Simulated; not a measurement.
# V_O in CaO (Fm-3m), charge −1, part 2 of 2

One charge state (−1) of a vacancy in CaO (Fm-3m), run in a cell of 64 host atoms with 1 O taken out.

Plane-wave PAW DFT, r2SCAN; relaxation and single points of a defect supercell at fixed charge in a uniform background.

So far: The structure; Geometry, r2SCAN.

### Step 3. Levels and charges at this geometry

Level of this step: plane-wave PAW DFT, r2SCAN; single point of a charged defect supercell on the structure relaxed with r2SCAN; PAW set soft_1.

Defect states can disperse in a cell of this size, so the energy is taken again at a 2×2×2 shifted mesh, on the relaxed structure. This run also reports how far each state near the gap is spread, and the spin density at the nuclei.

The sampling is now a 2×2×2 shifted mesh.

File qm1_M1.point/input.yaml:

```yaml
crystal:
  checkpoint: "../qm1_M1.relax.run"
  host: checkpoint
total_charge: -1
basis:
  ecutwfc: 500
  xc_grid: 2
hamiltonian:
  xc: r2scan
  pseudopotentials: { kind: paw, paw: { folder: soft_1 } }
kpoints:
  mp_grid: { grid: [2, 2, 2], shift: [0.5, 0.5, 0.5] }
magnetization:
  spin_polarized: true
  initial_magnetization: 1
  spin_locking: { lock_magnetization: hard }
scf:
  occupations: { method: fermi_dirac, width: 0.01 }
  max_iter: 100
output:
  forces: true
  eigenvalues: true
  charged_corrections:
    epsilon: 3.85
    static_epsilon: 16.67
    defect_position: [0.25, 0.5, 0.5]
  eigenstates: { localisation: true }
  populations: true
  efg: {}
checkpoint:
  read: "../qm1_M1.relax.run"
  write: "../qm1_M1.point.run"
  compress: false
  write_wavefunctions: false
  write_every: 100000
```

The run is started by

```bash
$ dft run input.yaml --threads 4 --pin off --max-ram 15073MiB --backend cpu --events-out ev --progress --plain --runs-dir out
```

Numbers of over 12 decimals in the logs are rounded to 6 here.

What it wrote:

```text
[...]
crystal.checkpoint: the structure is that of <dir>, a `relax` run, at its step 4: its result, under r2scan at a charge of -1 e; 63 atoms read, 0 with a starting moment; crystal.structure_sha256 for this input is
[...]
Crystal: 63 atoms, lattice volume = 882.186 Å³
Basis set: ecut = 500 eV, 22335 PW (Γ), exchange–correlation on 144×144×144 points (8 copies of the dense FFT grid, shifted against one another)
Bands: 317, of which v1, the nominal top of the filled ones, is band 254 counted from 1 (253 counted from 0)
Symmetry: 1 space group operations
[...]
k-points: 4 of 8 (time reversal used)
[...]
Stability of the state it starts from, as read at its close in the collinear treatment: not read, because the mixer in use, unlike msr1, does not test its closes by its own steps (another_mixer); its run was given moments
Starting moments: Σ|m| = 1 μB on 63 of 63 sites; this step starts from the density that it was given
[...]
SCF iter   1: F=—  HF=-76025.724882 eV  |F-HF|=—  |Δ(HF+E_count)|=         —  Δρ=6.90e-4 (↑6.90e-4 ↓6.11e-5)  dr2=7.82e-3  dr2_τ=4.38e-5  dr2_m=1.01e-3  M=1.000 μB ∫|m|=1.104 μB  β_m=1.20  ethr=1.50e-6  ⟨swp⟩=24.0  Hψ=36561  notcnv=0  defer=139
[...]
spin=Collinear: Kerker preconditioning applied to the charge; magnetization (m = ρ↑ − ρ↓) channel mixes plain (no charge-response kernel on spin).
SCF iter   2: F=—  HF=-76025.733646 eV  |F-HF|=—  |Δ(HF+E_count)|=   8.76e-3  Δρ=6.50e-4 (↑6.50e-4 ↓2.89e-4)  dr2=1.38e-2  dr2_τ=2.80e-5  dr2_m=2.97e-4  M=1.000 μB ∫|m|=1.097 μB  β_m=1.20  ethr=1.50e-6  ⟨swp⟩=3.1  Hψ=4870  notcnv=0  defer=402  κ⁻¹=1.0e0(r=1)
[...]
SCF iter  13: F=-76025.735650 eV  HF=-76025.735650 eV  |F-HF|=2.90e-9  |Δ(HF+E_count)|=   9.72e-9  Δρ=7.25e-7 (↑7.16e-7 ↓7.25e-7)  dr2=1.42e-8  dr2_τ=2.40e-10  dr2_m=1.06e-10  M=1.000 μB ∫|m|=1.093 μB  ethr=9.51e-12  ⟨swp⟩=3.0  Hψ=4791  notcnv=0
SCF 1 converged in 13 iterations: F = -76025.735650 eV  dr2 = 1.42e-8
[...]
this state was not tested for a lower state beside it, because the mixer in use, unlike msr1, does not test its closes by its own steps (another_mixer; see scf.mixing.algorithm and scf.lower_state_search)
SCF converged after 13 iterations
Magnetization: 1.0000 μB (254.0000 up, 253.0000 down)
Absolute magnetization: 1.0938 μB (∫|ρ↑−ρ↓|, with the PAW one-centre terms)
[...]
Per-site moments (μB) at R_I (Å): [(0.010923, 0.988409), (0.011500, 0.987954), (0.012086, 0.982910), [... 60 left out ...]
Free energy (F): -76025.735650 eV
[...]
Internal energy: -76025.724759 eV  (E = F + TS)
E sigma→0 (E₀):  -76025.730204 eV
Entropy (-TS):   -0.010891 eV (-0.173 meV/atom)
Fermi energy:    11.985957 (↑ 11.987817, ↓ 11.298445) eV
[...]
--- Forces (eV/Å), atoms counted from 1 ---
  atom   1  Ca    -0.00468330     0.00482290     0.00451126
  atom   2  Ca    -0.02467513    -0.02054572    -0.02130506
  [... 9 atoms left out ...]
  atom  12  Ca     0.01544184    -0.01304540     0.01703951
  [... 6 atoms left out ...]
  atom  19  Ca     0.01279105     0.02614489    -0.01358033
  [... 4 atoms left out ...]
  atom  24  O     -0.01102492     0.00921308    -0.00842415
  atom  25  Ca    -0.01415854     0.01031366     0.01783343
  [... 1 atom left out ...]
  atom  27  Ca    -0.02229390    -0.01435619     0.01494721
  atom  28  Ca    -0.00069825     0.01421834    -0.02107781
  [... 1 atom left out ...]
  atom  30  O      0.00833482    -0.00459064    -0.01200925
  [... 21 atoms left out ...]
  atom  52  O     -0.00295276    -0.00784911     0.00409374
  [... 3 atoms left out ...]
  atom  56  Ca     0.01098131    -0.00664939    -0.01084344
  [... 4 atoms left out ...]
  atom  61  O     -0.01859147    -0.01916336     0.03875135
  [... 2 atoms left out ...]
  max |Σ_I F_I| component: 1.71e-1 eV/Å
--- PAW observables at the nuclei: V_zz in 10²¹ V/m², potentials from the cell's mean, atoms counted from 1 ---
  [... 22 lines on atoms farther from the defect left out ...]
  atom  12  Ca V_zz =    +0.179898   η = 0.1043   by run symmetry: allowed
            electrostatic potential = -2216.675368 V   contact ρ = 41614.902984 e/Å³   contact ρ_s (e/Å³): all electrons -0.007044, valence +0.014627
  [... 12 lines on atoms farther from the defect left out ...]
  atom  19  Ca V_zz =    +0.192558   η = 0.0830   by run symmetry: allowed
[...]
atom  24  O  V_zz =    +0.085807   η = 0.4311   by run symmetry: allowed
[...]
atom  25  Ca V_zz =    +0.199110   η = 0.0203   by run symmetry: allowed
[...]
atom  27  Ca V_zz =    +0.177819   η = 0.3676   by run symmetry: allowed
[...]
atom  28  Ca V_zz =    +0.191734   η = 0.3774   by run symmetry: allowed
[...]
atom  30  O  V_zz =    +0.085704   η = 0.1579   by run symmetry: allowed
[...]
atom  52  O  V_zz =    +0.086098   η = 0.2948   by run symmetry: allowed
[...]
atom  56  Ca V_zz =    +0.165100   η = 0.3302   by run symmetry: allowed
[...]
atom  61  O  V_zz =    +0.087208   η = 0.5020   by run symmetry: allowed
[...]
--- Charged-cell corrections in eV (Makov–Payne, q = -1.000 e, ε = 3.850 of the electrons, 16.670 with the ions) ---
[...]
E_corr1          = +0.553239  (monopole, q²α_M/2εL)
  F Makov-Payne    = n/a  (the rows are of the electrons' constant alone; dft place-levels tells what screens the charge)
[...]
--- Band table (eV; the first three rows and the last of 8) ---
[...]
[... further k-points left out ...]
--- Löwdin populations: 63 sites ---
  site symbol       q [e]    m [muB]
     0     Ca      8.3390     0.0007
     1     Ca      8.3398     0.0008
  [... 9 atoms left out ...]
    11     Ca      8.4839     0.0024
  [... 6 atoms left out ...]
    18     Ca      8.4837     0.0024
  [... 4 atoms left out ...]
    23      O      7.3763    -0.0017
    24     Ca      8.4837     0.0024
  [... 1 atom left out ...]
    26     Ca      8.4839     0.0024
    27     Ca      8.4836     0.0024
  [... 1 atom left out ...]
    29      O      7.3765    -0.0017
  [... 21 atoms left out ...]
    51      O      7.3764    -0.0017
  [... 3 atoms left out ...]
    55     Ca      8.4837     0.0024
  [... 4 atoms left out ...]
    60      O      7.3765    -0.0017
  [... 2 atoms left out ...]
  spilling = 0.021193 (of n_electrons = 507.000000)
```

It took 6.4 min on 4 threads of Arm Neoverse V2, shared host; peak memory 6.8 GiB.

Under r2SCAN at a 2×2×2 shifted mesh the largest force component on this structure is 0.04 eV/Å.

States next to the filling edge at the first k-point, on the run's own zero (eigenstates.tsv). The participation number counts the atoms that a state is spread over, of 63; bands count from 0.

```csv
spin,band,energy (eV),occupation,participation,largest share on,share
down,247,6.924,1.00,27.1,O63,0.06
down,248,6.925,1.00,27.0,O6,0.07
down,249,6.942,1.00,30.8,O47,0.05
down,250,7.087,1.00,32.1,O36,0.04
down,251,7.088,1.00,32.1,O53,0.04
down,252,10.583,1.00,8.3,Ca12,0.14
down,253,12.013,0.00,53.4,Ca27,0.03
down,254,12.050,0.00,54.9,Ca4,0.02
down,255,12.051,0.00,54.9,Ca17,0.02
down,256,12.541,0.00,51.9,Ca56,0.03
down,257,12.560,0.00,52.9,Ca19,0.03
up,248,6.924,1.00,27.0,O6,0.07
up,249,6.941,1.00,30.8,O47,0.05
up,250,7.087,1.00,32.1,O36,0.04
up,251,7.087,1.00,32.2,O44,0.04
up,252,10.552,1.00,8.3,Ca12,0.14
up,253,11.971,0.84,53.1,Ca27,0.03
up,254,12.011,0.09,54.9,Ca25,0.02
up,255,12.011,0.09,54.9,Ca12,0.02
up,256,12.499,0.00,51.9,Ca56,0.03
up,257,12.521,0.00,52.9,Ca19,0.03
up,258,12.522,0.00,52.9,Ca43,0.03
```

Valence electrons by atom (Löwdin), nearest atoms first, with the excess over far atoms of the same element, which can also hold differences between inequivalent host sites (the log counts sites from 0):

```csv
atom,distance from the centre (Å),electrons,excess
Ca28,2.44,8.484,0.146
Ca56,2.45,8.484,0.146
Ca19,2.45,8.484,0.146
Ca27,2.45,8.484,0.146
Ca25,2.45,8.484,0.146
Ca12,2.45,8.484,0.146
O24,3.40,7.376,0.007
O61,3.40,7.377,0.007
```

The atoms' spheres hold 0.37 of the 1 μB, none over 0.02 μB.

Isotropic hyperfine couplings from the contact spin densities (Fermi contact term with core polarisation, no dipolar part), the largest:

```csv
atom,isotope,distance from the centre (Å),contact spin density (e/Å³),A (MHz)
Ca4,43Ca,5.37,-0.0294,1.3
Ca9,43Ca,5.36,-0.0294,1.3
Ca17,43Ca,5.37,-0.0294,1.3
Ca48,43Ca,5.36,-0.0294,1.3
Ca50,43Ca,5.36,-0.0294,1.3
Ca58,43Ca,5.36,-0.0294,1.3
Ca20,43Ca,5.36,-0.0294,1.3
Ca43,43Ca,5.37,-0.0294,1.3
Ca59,43Ca,5.36,-0.0294,1.3
Ca3,43Ca,5.36,-0.0294,1.3
```

From the caveats of place-levels on the r2SCAN run of this state at a 2×2×2 shifted mesh, each cut to its opening words:

- charge −1 (1 μB): it parts from the run at its places by a charge that spreads by about 3.9 Å along one vector (1.7 Å or more is wide), by its potential at epsilon 3.85, taken [...]
- charge −1 (1 μB): a band-filling correction moves a carrier to the host's band edge, which changes its energy by -0.514 eV
- charge −1 (1 μB): flagged: stability check not made

### Step 4. Outcome

* charge: −1
* total moment: 1.00 μB, locked in the input
* energy gained in the first finished relaxation of this state as set up: 0.80 eV, from the randomly displaced start
* largest displacement from the ideal sites: 0.05 Å
* atoms nearest to the centre: Ca 2.44, Ca 2.45, Ca 2.45, Ca 2.45, Ca 2.45, Ca 2.45 Å
* states at the filling edge: filled in part

**Reading.** At charge −1 the cell relaxes by 0.80 eV from its start (a figure that depends in part on that start) in its first finished relaxation; after the last one (r2SCAN) atoms stand up to 0.05 Å from the ideal sites. place-levels (r2SCAN) holds charge −1 at 1 μB, and puts (0/−1) at 4.21 eV (with band filling) above the valence top, with a gap of 4.20 eV. The energy fell by 0.801 eV from the randomly displaced start; against the sites as typed, Ca12 ends farthest off, by 0.05 Å, once the mean shift is taken out. Against a neutral run at the same places, place-levels reads the difference in charge as wide (3.85 Å where it is widest against the cell, wide from 1.66 Å); the carrier so read can be that of either run. Under r2SCAN at a 2×2×2 shifted mesh, some levels at the filling edge are filled in part, under a smearing of 0.01 eV. Under r2SCAN at a 2×2×2 shifted mesh, the place-levels run that reads this state adds a band-filling term of -0.51 eV, which it does where it finds carriers beyond a band edge of the host. Under r2SCAN the spin or a carrier reads as spread out; as far as it is, those hyperfine couplings shrink as the cell grows and aren't those of a centre alone. Limits: r2SCAN makes the gap too small and tends to spread out bound carriers.

[Logs are printed without paths, hosts, clocks, repeated set-up lines and the standing remarks that a program may print on its own settings, such as how far it seeks lower states.]

[Hosts, paths, dates, database ids (printed as entryN), source tags and the programs' standing remarks are cut or masked in the printed files.]

[A defect's name tells the site on which it was built; relaxed atoms can leave that site.]

[For some hosts the program warned that the k-mesh of the response run may be too coarse for force constants and the static dielectric constant; such warnings are not shown here.]
